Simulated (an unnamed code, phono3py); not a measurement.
# Scattering channels in CeO2 (Fm-3m), one at a time, part 5 of 5

Aim: with force constants in hand, see how mesh, solver, isotopes and boundaries change the conductivity of CeO2.

Experimental results on record:
- thermal conductivity 10.8 W/m/K near room temperature (given in “Predicting the lattice thermal conductivity of solids by solving the Boltzmann transport equation: AFLOW - AAPL an automated, accurate and efficient framework”, 2017, arXiv:1611.05481)

phono3py 4.10.0; DFT PBEsol, scalar-relativistic, plane waves, PAW; phono3py on the unnamed code's force constants.

So far, κ at 300 K (W/m/K): step 2 (relaxation-time solution) 15.8; step 16 (Gaussian smearing, third order supercell 3×3×3, supercell 6×6×6) 15.9; step 17 (Gaussian smearing, third order supercell 3×3×3, supercell 6×6×6 (run 2)) 16.2; step 19 (without the dipole term, third order supercell 3×3×3, supercell 6×6×6) 16.1; step 20 (a changed mass, third order supercell 3×3×3, supercell 6×6×6) 16.8.

## Step 21: Mass disorder, third order supercell 3×3×3, supercell 6×6×6

A typed mass variance takes the place of the natural one on the sites of one element, as a model of more or less disorder.

phono3py.yaml reads:

```yaml
phono3py:
  version: "4.10.0"
  frequency_unit_conversion_factor: 15.633302
  symmetry_tolerance: 1.00000e-05

physical_unit:
  atomic_mass: "AMU"
  length: "angstrom"

space_group:
  type: "Fm-3m"
  number: 225
  Hall_symbol: "-F 4 2 3"

primitive_matrix:
- [  1.000000000000000,  0.000000000000000,  0.000000000000000 ]
- [  0.000000000000000,  1.000000000000000,  0.000000000000000 ]
- [  0.000000000000000,  0.000000000000000,  1.000000000000000 ]

supercell_matrix:
- [   3,   0,   0 ]
- [   0,   3,   0 ]
- [   0,   0,   3 ]

# [primitive_cell block left out]
unit_cell:
  lattice:
  - [     0.000000000000000,     2.699017336500000,     2.699017336500000 ] # a
  - [     2.699017336500000,     0.000000000000000,     2.699017336500000 ] # b
  - [     2.699017336500000,     2.699017336500000,     0.000000000000000 ] # c
  points:
  - symbol: Ce # 1
    coordinates: [  0.000000000000000,  0.000000000000000,  0.000000000000000 ]
    mass: 140.116000
    reduced_to: 1
  - symbol: O # 2
    coordinates: [  0.250000000000000,  0.250000000000000,  0.250000000000000 ]
    mass: 15.999000
    reduced_to: 2
  - symbol: O # 3
    coordinates: [  0.750000000000000,  0.750000000000000,  0.750000000000000 ]
    mass: 15.999000
    reduced_to: 3

# [supercell block left out]
phonon_supercell_matrix:
- [   6,   0,   0 ]
- [   0,   6,   0 ]
- [   0,   0,   6 ]

# [phonon_primitive_cell block left out]
# [phonon_supercell block left out]
nac:
  born_effective_charge:
  - # 1 (Ce)
    - [  5.766120344820977,  0.000000000000000,  0.000000000000000 ]
    - [  0.000000000000000,  5.766120344820977,  0.000000000000000 ]
    - [  0.000000000000000,  0.000000000000000,  5.766120344820977 ]
  - # 2 (O)
    - [ -2.883060172410489,  0.000000000000000,  0.000000000000000 ]
    - [  0.000000000000000, -2.883060172410489,  0.000000000000000 ]
    - [  0.000000000000000,  0.000000000000000, -2.883060172410489 ]
  - # 3 (O)
    - [ -2.883060172410489,  0.000000000000000,  0.000000000000000 ]
    - [  0.000000000000000, -2.883060172410489,  0.000000000000000 ]
    - [  0.000000000000000,  0.000000000000000, -2.883060172410489 ]
  dielectric_constant:
    - [  7.752412406633423,  0.000000000000000,  0.000000000000000 ]
    - [  0.000000000000000,  7.752412406633423,  0.000000000000000 ]
    - [  0.000000000000000,  0.000000000000000,  7.752412406633423 ]
  unit_conversion_factor: 14.399645
```

Command:

```console
phono3py phono3py.yaml --mesh 19 19 19 --br --isotope --mv 0.03 3.359e-05 3.359e-05 --ts 100 150 200 300 400 500 600 800
```

Log:

```text
[banner, memory and clock lines left out]
Rust backend (phonors) using rayon (16 threads).
Running in phono3py.load mode.
Spglib version 2.8.0
----------------------------- General settings -----------------------------
Run mode: conductivity-RTA
HDF5 data compression filter: gzip
Crystal structure was read from "phono3py.yaml".
Supercell (dim): [3 3 3]
Phonon supercell (dim-fc2): [6 6 6]
Primitive matrix:
  [1. 0. 0.]
  [0. 1. 0.]
  [0. 0. 1.]
Spacegroup: Fm-3m (225)
Use -v option to watch primitive cell, unit cell, and supercell structures.
NAC parameters were read from "phono3py.yaml".
fc3 was read from "fc3.hdf5".
fc2 was read from "fc2.hdf5".
----------------------------- Force constants ------------------------------
Max drift of fc3: -0.00000000 (xzx) -0.00000000 (xzx) -0.00000000 (xxz)
Max drift of fc2: -0.00000000 (zz) -0.00000000 (zz)
--------------------------- Calculation settings ---------------------------
Non-analytical term correction (NAC): True
NAC unit conversion factor:  14.39964
BZ integration: Tetrahedron-method
Temperature:  100.0  150.0  200.0  300.0  400.0 ... 800.0
Cutoff frequency: 0.01
Mesh sampling: [ 19 19 19 ]
Generating grid system ... [ 19 19 19 ]
fc3-r2q-transformation over three atoms: True
--------------------------- Phonon calculations ----------------------------
  PRB 50, 13035(R) (1994), PRB 55, 10355 (1997)
  G-cutoff distance: 1.22, Number of G-points: 307, Lambda: 0.35
Running harmonic phonon calculations...
-------------------- Lattice thermal conductivity (RTA) --------------------
Running heat capacity calculations...
Running velocity calculations...
Running isotope scattering calculations with tetrahedron method...
======================= Grid point 0 (1/220) =======================
q-point: ( 0.00  0.00  0.00)
Boundary mean free path (millimeter): 1000.000
Mass variance parameters: 3.00e-02 3.36e-05 3.36e-05
Number of triplets: 220
Frequency     group velocity (x, y, z)     |gv|
  -0.000   (   0.000    0.000    0.000)    0.000
  -0.000   (   0.000    0.000    0.000)    0.000
  -0.000   (   0.000    0.000    0.000)    0.000
   8.300   (   0.000    0.000    0.000)    0.000
   8.300   (   0.000    0.000    0.000)    0.000
   8.300   (   0.000    0.000    0.000)    0.000
  13.025   (   0.000    0.000    0.000)    0.000
  13.025   (   0.000    0.000    0.000)    0.000
  13.025   (   0.000    0.000    0.000)    0.000
======================= Grid point 1 (2/220) =======================
q-point: ( 0.05  0.00  0.00)
Boundary mean free path (millimeter): 1000.000
Mass variance parameters: 3.00e-02 3.36e-05 3.36e-05
Number of triplets: 670
Frequency     group velocity (x, y, z)     |gv|
   0.631   ( -21.301   21.301   21.301)   36.894
   0.631   ( -21.301   21.301   21.301)   36.894
   1.029   ( -34.887   34.887   34.887)   60.425
   8.323   (  -1.586    1.586    1.586)    2.747
   8.323   (  -1.586    1.586    1.586)    2.747
  12.994   (   2.099   -2.099   -2.099)    3.636
  12.994   (   2.099   -2.099   -2.099)    3.636
[...]
[217 grid points left out]
======================= Grid point 1647 (220/220) =======================
q-point: (-0.26  0.47  0.21)
Boundary mean free path (millimeter): 1000.000
Mass variance parameters: 3.00e-02 3.36e-05 3.36e-05
Number of triplets: 1810
Frequency     group velocity (x, y, z)     |gv|
[...]
5.754   (  -0.566   27.976   -0.000)   27.982
   5.942   (  12.754  -20.311    0.000)   23.983
   6.081   (  -5.740    3.733   -0.000)    6.847
   6.417   ( -21.008  -10.597   -0.000)   23.529
  10.570   (   1.093   48.193   -0.000)   48.205
  11.043   (  -2.562  -45.143    0.000)   45.216
  13.873   (   2.447    2.554   -0.000)    3.538
  16.687   (   2.585   -1.617    0.000)    3.049
=================== End of collection of collisions ===================
----------- Thermal conductivity (W/m-k) with tetrahedron method -----------
#  T(K)        xx         yy         zz         yz         xz         xy
  100.0      18.273     18.273     18.273     -0.000      0.000      0.000
  150.0      14.819     14.819     14.819     -0.000      0.000      0.000
  200.0      12.554     12.554     12.554     -0.000      0.000      0.000
  300.0       9.551      9.551      9.551     -0.000      0.000      0.000
  400.0       7.700      7.700      7.700     -0.000      0.000      0.000
  500.0       6.461      6.461      6.461     -0.000      0.000      0.000
  600.0       5.575      5.575      5.575     -0.000      0.000      0.000
  800.0       4.393      4.393      4.393     -0.000      0.000      0.000

Thermal conductivity related properties were written into
"kappa-m191919.hdf5".
Summary of calculation was written in "phono3py.yaml".
```

It took 87 s on 16 threads of Arm Neoverse N1, shared host; peak memory 0.49 GiB.

This step gave:

```yaml
kappa_at_300_k: 9.551 W/m/K
kappa_xx_yy_zz_at_300_k: 9.551, 9.551, 9.551 W/m/K
```

W/m/K. Kappa, by row:

| T (K) | xx | yy | zz | yz | xz | xy |
| --- | --- | --- | --- | --- | --- | --- |
| 100 | 18.27 | 18.27 | 18.27 | 0 | 0 | 0 |
| 150 | 14.82 | 14.82 | 14.82 | 0 | 0 | 0 |
| 200 | 12.55 | 12.55 | 12.55 | 0 | 0 | 0 |
| 300 | 9.551 | 9.551 | 9.551 | 0 | 0 | 0 |
| 400 | 7.7 | 7.7 | 7.7 | 0 | 0 | 0 |
| 500 | 6.461 | 6.461 | 6.461 | 0 | 0 | 0 |
| 600 | 5.575 | 5.575 | 5.575 | 0 | 0 | 0 |
| 800 | 4.393 | 4.393 | 4.393 | 0 | 0 | 0 |

κ at 300 K goes from 15.8 in the base run to 9.55 W/(m K).

## Step 22: A faulty attempt, third order supercell 3×3×3, supercell 6×6×6

This input was changed on purpose, to see how the program answers.

phono3py.yaml is that of step 21.

Command:

```console
phono3py phono3py.yaml --mesh 9 9 9 --br --isotope --mv 1e-4 1e-4 1e-4 1e-4 --ts 300
```

Log:

```text
[banner, memory and clock lines left out]
Rust backend (phonors) using rayon (16 threads).
Running in phono3py.load mode.
Spglib version 2.8.0
----------------------------- General settings -----------------------------
Run mode: conductivity-RTA
HDF5 data compression filter: gzip
Crystal structure was read from "phono3py.yaml".
Supercell (dim): [3 3 3]
Phonon supercell (dim-fc2): [6 6 6]
Primitive matrix:
  [1. 0. 0.]
  [0. 1. 0.]
  [0. 0. 1.]
Spacegroup: Fm-3m (225)
Use -v option to watch primitive cell, unit cell, and supercell structures.
NAC parameters were read from "phono3py.yaml".
fc3 was read from "fc3.hdf5".
fc2 was read from "fc2.hdf5".
----------------------------- Force constants ------------------------------
Max drift of fc3: -0.00000000 (xzx) -0.00000000 (xzx) -0.00000000 (xxz)
Max drift of fc2: -0.00000000 (zz) -0.00000000 (zz)
--------------------------- Calculation settings ---------------------------
Non-analytical term correction (NAC): True
NAC unit conversion factor:  14.39964
BZ integration: Tetrahedron-method
Temperature:  300.0
Cutoff frequency: 0.01
Mesh sampling: [ 9 9 9 ]
Generating grid system ... [ 9 9 9 ]
fc3-r2q-transformation over three atoms: True
--------------------------- Phonon calculations ----------------------------
  PRB 50, 13035(R) (1994), PRB 55, 10355 (1997)
  G-cutoff distance: 1.22, Number of G-points: 307, Lambda: 0.35
Running harmonic phonon calculations...
-------------------- Lattice thermal conductivity (RTA) --------------------
Running heat capacity calculations...
Running velocity calculations...
Running isotope scattering calculations with tetrahedron method...
ValueError: mass_variances must have shape (num_band / 3,)
```

Elapsed: 7.2 s, on 16 threads; peak memory 0.49 GiB.

The run ended with an error.

The program's message: “ValueError: mass_variances must have shape (num_band / 3,)”

The fault put into the input: one mass variance too many.

## Step 23: Outcome

| Item | Value |
| --- | --- |
| κ at 300 K, RTA, natural isotopes, mesh 19×19×19 | 15.8 W/m/K |
| κ at 300 K, RTA, pure, mesh 19×19×19 | 15.8 W/m/K |
| κ at 300 K, LBTE, mesh 15×15×15 | 15.6 W/m/K |
| κ at 300 K, with coherences, mesh 19×19×19 | 16.2 W/m/K |
| κ at 300 K, no dipole term, mesh 19×19×19 | 16.1 W/m/K |

**Reading.** On these constants κ of CeO2 at 300 K is 15.8 W/(m K) in the base run, by relaxation time; smearing and coherences move that between 15.8 and 16.2. The full solution gives 15.6 W/(m K) (phono3py, mesh 15×15×15). On the same constants and mesh the unnamed code's figure, which includes its coherence part, and phono3py's, which doesn't, differ by up to 8.2 %; with phono3py's own coherence part added, which is defined differently, the largest difference is 0.51 %. The last step of the mesh series (23 to 29) moves κ at 300 K by +1.9 %, while the coarsest mesh gives 70 % of the densest value. Normal processes make 45 % of the three-phonon scattering at 300 K, weighting modes by their heat capacity. A boundary length of 1 µm leaves 95 % of κ at 300 K. A boundary length of 10 µm leaves 99 % of κ at 300 K. Scaling the mass of Ce by 0.8 at fixed force constants, a model exercise, multiplies the isotope-free κ by 1.07. A mass variance of 0.03 on the Ce sites leaves 61 % of the base value. A measured thermal conductivity near room temperature is 10.8 W/m/K (arXiv:1611.05481); the calculated 15.6 W/m/K differs by +44 %. Four-phonon, defect and boundary scattering, which are left out, would lower the calculated value; thermal expansion is left out too.

[Logs are printed without paths, hosts, clocks, repeated set-up lines and the standing remarks that a program may print on its own settings, such as how far it seeks lower states.]

[Hosts, paths, dates, database ids (printed as entryN), source tags and the programs' standing remarks are cut or masked in the printed files.]

[A step with changed settings may run another functional than the one named; its input shows which.]

[Pressures of single members of a volume series are the stress at the run's cutoff; with an incomplete basis they can lie off −dE/dV of the same runs, and they are not shown converged.]
